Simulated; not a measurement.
**Bands by layer and vacuum level of the (110) face of TiO2 (24-atom slab)**

Aim: the bands that angle-resolved photoemission would see on the (110) face of TiO2 (24-atom slab), and the vacuum level.

From the literature, measured:
- Work function, sputtered TiO2(110) surface, earlier experiment: 5.3 eV (sputtered (reduced) TiO2(110) surface; Literature value for a sputtered, reduced (defective, carrier-doped) surface, not the ideal stoichiometric one). Quoted in “Electrostatic potential measurement at the Pt/TiO2 interface using electron holography”, 2021, arxiv:2104.14774.
- Band energy, valence band maximum relative to vacuum, (110) face: -7.2 eV (ultraviolet photoelectron spectroscopy; single-crystal substrate, roughness 0.3 nm; UPS onset on a substrate crystal; surface termination and cleanliness not specified in passage). “Effect of Single-Crystal TiO2/Perovskite Band Alignment on the Kinetics of Electron Extraction”, 2024, pmc:10895670.

Calculated with an electronic-structure code; DFT, PBE, plane-wave PAW, scalar-relativistic; PAW set soft_1.

Report form: the programs' logs are mostly left out.

## (1) Starting point

The structure is tetragonal, space group P4_2/mnm (No. 136). The conventional cell has a = 4.592 Å, b = 4.592 Å, c = 2.957 Å, α = 90.00°, β = 90.00°, γ = 90.00°. Nearest to Ti lie 6 O at 1.95 to 1.98 Å. Nearest to O lie 3 Ti at 1.95 to 1.98 Å. Farther neighbours and most contacts between anions are not listed.

## (2) The crystal that the slab is cut from

The crystal itself, as given and without relaxation, is the reference for what the surface changes.

File input.yaml:

```yaml
crystal:
  lattice:
    - [4.5922, 0.0, 0.0]
    - [0.0, 4.5922, 0.0]
    - [0.0, 0.0, 2.9574]
  atoms:
    - { symbol: Ti, position: [0.5, 0.5, 0.5] }
    - { symbol: Ti, position: [0.0, 0.0, 0.0] }
    - { symbol: O, position: [0.80496, 0.19504, 0.5] }
    - { symbol: O, position: [0.69504, 0.69504, 0.0] }
    - { symbol: O, position: [0.19504, 0.80496, 0.5] }
    - { symbol: O, position: [0.30496, 0.30496, 0.0] }
kpoints:
  mp_grid: { grid: [6, 6, 8] }
scf:
  occupations: { method: fermi_dirac, width: 0.02 }
  n_extra_bands: 4
hamiltonian:
  xc: pbe
  pseudopotentials: { kind: paw, paw: { folder: soft_1 } }
output:
  forces: true
  stress: true
```

The run is started by

```bash
> dft run input.yaml --threads 4 --pin off --max-ram 14336MiB --backend cpu --events-out ev --progress --plain --runs-dir out
```

It took 5.6 s on 4 threads of Intel Xeon at 2.50GHz (Skylake/Cascade Lake), shared host; peak memory 0.41 GiB; 11 s of CPU time.

This step gave:

| Quantity | Value |
| --- | --- |
| free energy | -7277.2936 eV |
| Fermi energy | 10.01 eV |
| gap by band count | 1.902 eV |
| symmetry operations | 16 |
| pressure | 5.394 GPa |

At this lattice the functional leaves a pressure of 5.4 GPa, which widens the bands against the functional's own equilibrium.

The run ends at a pressure of 5.39 GPa, with forces up to 0.10 eV/Å.

## (3) Relaxing the atoms

System of this step: TiO2. The cell holds 24 atoms: 16 O and 8 Ti. Its edges and angles: a = 2.957 Å, b = 6.494 Å, c = 28.275 Å, α = 90.0°, β = 90.0°, γ = 90.0°. It derives from TiO2. How the cell was made: stoichiometric; both faces alike. Regions: L1, 1 atom (1 O); L2, 4 atoms (2 Ti and 2 O); L3, 1 atom (1 O); mid, 10 atoms (4 Ti and 6 O); rest, 8 atoms (6 O and 2 Ti). Vacuum lies along c.

Levels and vacuum steps follow bond lengths, so the atoms are relaxed first. 10 atoms are held to stand for the bulk.

File input.yaml:

```yaml
crystal:
  lattice:
    - [2.9574, 0.0, 0.0]
    - [0.0, 6.4943515211, 0.0]
    - [0.0, 0.0, 28.2748439231]
  atoms:
    - { symbol: O, position: [1.0, 0.5, 0.717062983] }
    - { symbol: Ti, position: [0.5, 0.5, 0.672264917], spin: -0.6 }
    - { symbol: Ti, position: [1.0, 0.0, 0.672264917], spin: 0.6 }
    - { symbol: O, position: [0.5, 0.80496, 0.672264917] }
    - { symbol: O, position: [0.5, 0.19504, 0.672264917] }
    - { symbol: O, position: [1.0, 0.5, 0.627466851] }
    - { symbol: O, position: [1.0, 0.0, 0.602219705] }
    - { symbol: Ti, position: [0.5, 0.0, 0.557421639], spin: -0.6 }
    - { symbol: Ti, position: [1.0, 0.5, 0.557421639], spin: 0.6 }
    - { symbol: O, position: [0.5, 0.30496, 0.557421639] }
    - { symbol: O, position: [0.5, 0.69504, 0.557421639] }
    - { symbol: O, position: [1.0, 0.0, 0.512623573] }
    - { symbol: O, position: [1.0, 0.5, 0.487376427] }
    - { symbol: Ti, position: [0.5, 0.5, 0.442578361], spin: -0.6 }
    - { symbol: Ti, position: [1.0, 0.0, 0.442578361], spin: 0.6 }
    - { symbol: O, position: [0.5, 0.80496, 0.442578361] }
    - { symbol: O, position: [0.5, 0.19504, 0.442578361] }
    - { symbol: O, position: [1.0, 0.5, 0.397780295] }
    - { symbol: O, position: [1.0, 0.0, 0.372533149] }
    - { symbol: Ti, position: [0.5, 0.0, 0.327735083], spin: -0.6 }
    - { symbol: Ti, position: [1.0, 0.5, 0.327735083], spin: 0.6 }
    - { symbol: O, position: [0.5, 0.30496, 0.327735083] }
    - { symbol: O, position: [0.5, 0.69504, 0.327735083] }
    - { symbol: O, position: [1.0, 0.0, 0.282937017] }
magnetization:
  spin_polarized: true
kpoints:
  mp_grid: { grid: [8, 4, 1] }
scf:
  occupations: { method: fermi_dirac, width: 0.02 }
  n_extra_bands: 18
hamiltonian:
  xc: pbe
  pseudopotentials: { kind: paw, paw: { folder: soft_1 } }
output:
  forces: true
  write_potential: true
  volumetric_format: []
relax:
  f_tol: 0.03
  max_steps: 45
  constraints: [{ sites: [7, 8, 9, 10, 11, 12, 13, 14, 15, 16] }]
```

Run time: 8.5 min. Hardware: 4 threads; peak memory 2.4 GiB.

Relaxation path:

```tsv
step	energy less that of the first step (eV)	largest force component (eV/Å)
1	0.0000	3.6237
2	-1.1380	2.4097
3	-1.6666	0.7974
4	-1.7007	0.3335
5	-1.6758	0.7616
6	-1.7131	0.0280
```

Relaxation step 5 was tried and not accepted.

Forces are held to the 8 operations that the run works with; a distortion that breaks them can't arise in this run.

The atoms that moved most (Å):

```tsv
atom	dx	dy	dz	length
O4	0.000	0.057	0.230	0.237
O5	0.000	-0.057	0.230	0.237
O22	0.000	0.057	-0.230	0.237
O23	0.000	-0.057	-0.230	0.237
Ti2	0.000	0.000	0.169	0.169
Ti20	0.000	0.000	-0.169	0.169
Ti21	0.000	0.000	0.082	0.082
Ti3	0.000	0.000	-0.082	0.082
```

This step gave:

| Item | Value |
| --- | --- |
| free energy | -29107.6728 eV |
| Fermi energy | 1.061 eV |
| symmetry operations | 8 |
| gap on the k-mesh | 1.695 eV |
| ionisation potential, upper face | 7.347 eV |
| upper vacuum level less the lowest empty level (Kohn–Sham affinity) | 5.652 eV |
| ionisation potential, lower face | 7.347 eV |

The relaxation ends 71 meV an atom lower, with a largest force component of 0.028 eV/Å on the free atoms. The starting moments have collapsed: the run ends non-magnetic.

## (4) Bands by layer

The main run: bands along the zone's path, each state's share in the top and middle regions, the DOS and the planar potential.

File input.yaml:

```yaml
crystal:
  lattice:
    - [2.9574, 0.0, 0.0]
    - [0.0, 6.4943515211, 0.0]
    - [0.0, 0.0, 28.2748439231]
  atoms:
    - { symbol: O, position: [1.0, 0.5, 0.7164667009] }
    - { symbol: Ti, position: [0.5, 0.5, 0.6782372302], spin: -0.6 }
    - { symbol: Ti, position: [1.0, 0.0, 0.6693645718], spin: 0.6 }
    - { symbol: O, position: [0.5, 0.8137769085, 0.6803885846] }
    - { symbol: O, position: [0.5, 0.1862230915, 0.6803885846] }
    - { symbol: O, position: [1.0, 0.5, 0.6257174102] }
    - { symbol: O, position: [1.0, 0.0, 0.6043453212] }
    - { symbol: Ti, position: [0.5, 0.0, 0.557421639], spin: -0.6 }
    - { symbol: Ti, position: [1.0, 0.5, 0.557421639], spin: 0.6 }
    - { symbol: O, position: [0.5, 0.30496, 0.557421639] }
    - { symbol: O, position: [0.5, 0.69504, 0.557421639] }
    - { symbol: O, position: [1.0, 0.0, 0.512623573] }
    - { symbol: O, position: [1.0, 0.5, 0.487376427] }
    - { symbol: Ti, position: [0.5, 0.5, 0.442578361], spin: -0.6 }
    - { symbol: Ti, position: [1.0, 0.0, 0.442578361], spin: 0.6 }
    - { symbol: O, position: [0.5, 0.80496, 0.442578361] }
    - { symbol: O, position: [0.5, 0.19504, 0.442578361] }
    - { symbol: O, position: [1.0, 0.5, 0.3956546788] }
    - { symbol: O, position: [1.0, 0.0, 0.3742825898] }
    - { symbol: Ti, position: [0.5, 0.0, 0.3217627698], spin: -0.6 }
    - { symbol: Ti, position: [1.0, 0.5, 0.3306354282], spin: 0.6 }
    - { symbol: O, position: [0.5, 0.3137769085, 0.3196114154] }
    - { symbol: O, position: [0.5, 0.6862230915, 0.3196114154] }
    - { symbol: O, position: [1.0, 0.0, 0.2835332991] }
magnetization:
  spin_polarized: true
kpoints:
  mp_grid: { grid: [10, 4, 1] }
scf:
  occupations: { method: fermi_dirac, width: 0.02 }
  n_extra_bands: 18
hamiltonian:
  xc: pbe
  pseudopotentials: { kind: paw, paw: { folder: soft_1 } }
output:
  forces: true
  write_potential: true
  volumetric_format: []
  dos:
    projected:
      site_lists:
        layer_1: [0]
        layer_2: [1, 4, 2, 3]
        layer_3: [5]
        middle: [7, 8, 9, 10, 11, 12, 13, 14, 15, 16]
        other_layers: [6, 17, 18, 19, 20, 21, 22, 23]
    de: 0.05
    e_range: [-30, 12]
    method: { smearing: { sigma: 0.12, scheme: gaussian } }
  eigenstates:
    kpoints:
      - [0.5, 0.0, 0.0]
      - [0.45833333, 0.0, 0.0]
      - [0.41666667, 0.0, 0.0]
      - [0.375, 0.0, 0.0]
      - [0.33333333, 0.0, 0.0]
      - [0.29166667, 0.0, 0.0]
      # [... 28 more points ...]
      - [0.5, 0.16666667, 0.0]
      - [0.5, 0.08333333, 0.0]
    e_range: [-8.0, 6.0]
    unfold:
      supercell_matrix: [[1, 0, 0], [0, 1, 0], [0, 0, 1]]
      layers:
        axis: 3
        edges: [0.142065, 0.384968, 0.398563, 0.601437, 0.61503, 0.857933]
```

The job ended after 8.2 min (4 threads; peak memory 3.2 GiB; 31 min of CPU time).

This step gave:

- free energy: -29107.6727 eV
- Fermi energy: 1.062 eV
- zero of energy: valence-band maximum
- share of occupied states in no projected shell: 0.0043 of the occupied states in the window

A(k,E), total, spin up over k along the path and E. Zero: valence-band maximum.

Ten even steps from '_' (0.2 eV⁻¹) to '@' (15.4 eV⁻¹), each cell a mean:
```
####******##**++++++==++++========++++********++========++++++++++****####
++++****++++++++============++##%%%%####**++++====================++++++++
::::::::--==++++++**********++--::......::----==========--------------::::
______________....::::::::::::::::::..........______........::......______
__________________________________________________________________________
__________________________________________________________________________
____________________..........____________________________________________
............::::--==++++++++++==------------::::::..........__............
**++++============----======--==++++++++++==++****++++====++++++++++******
==++++++++++++++++++==========----------++++==--====++******++++++++======
++++**######****++++++++++++****##****++------------==========++++++++++++
********####%%%%@@%%##************++++****++==++++******################**
******++==++**##**######****++++++======**@@@@@@%%%%%%####%%%%##**********
==++====++++++======++++++++******####%%##******++++++++**++++****++======
----==++++==----==----------==++++++**++++++**++++++++++++++++++++++++==--
%%%%##**++==========++**##################****######**++++++++++++****%%%%
############++++++++==--------------======++**######****++++++++****######
====++****####++--::::........::::--========----==++****++==--============
::::........::--++====------====--::......::::::....__..::--------::::::::
________________....::------::::............______________________________
__________________________________________________________________________
__________________________________________________________________________
```
Columns: k along the path (Å⁻¹) from 0 to 3.09; rows upwards: E (eV) from -6.86 to 3.22.

A(k,E), total, spin dn over k along the path and E. Zero: valence-band maximum.

Ten even steps from '_' (0.2 eV⁻¹) to '@' (15.4 eV⁻¹), each cell a mean:
```
####******##**++++++==++++========++++********++========++++++++++****####
++++****++++++++============++##%%%%####**++++====================++++++++
::::::::--==++++++**********++--::......::----==========--------------::::
______________....::::::::::::::::::..........______........::......______
__________________________________________________________________________
__________________________________________________________________________
____________________..........____________________________________________
............::::--==++++++++++==------------::::::..........__............
**++++============----======--==++++++++++==++****++++====++++++++++******
==++++++++++++++++++==========----------++++==--====++******++++++++======
++++**######****++++++++++++****##****++------------==========++++++++++++
********####%%%%@@%%##************++++****++==++++******################**
******++==++**##**######****++++++======**@@@@@@%%%%%%####%%%%##**********
==++====++++++======++++++++******####%%##******++++++++**++++****++======
----==++++==----==----------==++++++**++++++**++++++++++++++++++++++++==--
%%%%##**++==========++**##################****######**++++++++++++****%%%%
############++++++++==--------------======++**######****++++++++****######
====++****####++--::::........::::--========----==++****++==--============
::::........::--++====------====--::......::::::....__..::--------::::::::
________________....::------::::............______________________________
__________________________________________________________________________
__________________________________________________________________________
```
Columns: k along the path (Å⁻¹) from 0 to 3.09; rows upwards: E (eV) from -6.86 to 3.22.

A(k,E), top over k along the path and E. Zero: valence-band maximum.

Ten even steps from '_' (0.1 eV⁻¹) to '@' (8.4 eV⁻¹), each cell a mean:
```
%%%%**++============++++++====--------==++++==========++++++++++++**##%%%%
::::--====----::::::--------==********++==----::::::------==========--::::
........::------------------::......__....::::::------::::::::::..........
________________......____________________________________________________
__________________________________________________________________________
__________________________________________________________________________
____________________....::....____________________________________________
........::::::----++******####++======--------::::::::....................
%%%%##**++++==++**==--------==++**************##%%##******##%%%%%%%%%%%%%%
++**********##**====--::::::::::::--======++++====++**####************++++
====++**####**++++==++++++++++++**++++==--::--------------================
++++++**####%%%%%%%%##**********++++==++**======++++++++****************++
******======++********####**++++++++++++**@@@@%%%%%%####******++++++******
------====--========++++++**####**######**++++**====++++++****####++====--
::::::----==------------------====++++++++++====++++++++********++++==--::
@@@@%%##++========++++********************++++**##%%**++==::::::==++**##@@
++++++++****====----::::............::::::--==++++========------==++++++++
..::::::----====::..............::----------::....::::::----------::::....
....________....----------------::..............________..................
____________________............__________________________________________
__________________________________________________________________________
__________________________________________________________________________
```
Columns: k along the path (Å⁻¹) from 0 to 3.09; rows upwards: E (eV) from -6.86 to 3.22.

[end of part 1 of 3]

[Logs are printed without paths, hosts, clocks, repeated set-up lines and the standing remarks that a program may print on its own settings, such as how far it seeks lower states.]

[Hosts, paths, dates, database ids (printed as entryN), source tags and the programs' standing remarks are cut or masked in the printed files.]

[Maps of the electrostatic potential energy from the program leave out the sawtooth potential of an applied field or a dipole correction, so their vacuum need not be flat; work functions include it.]
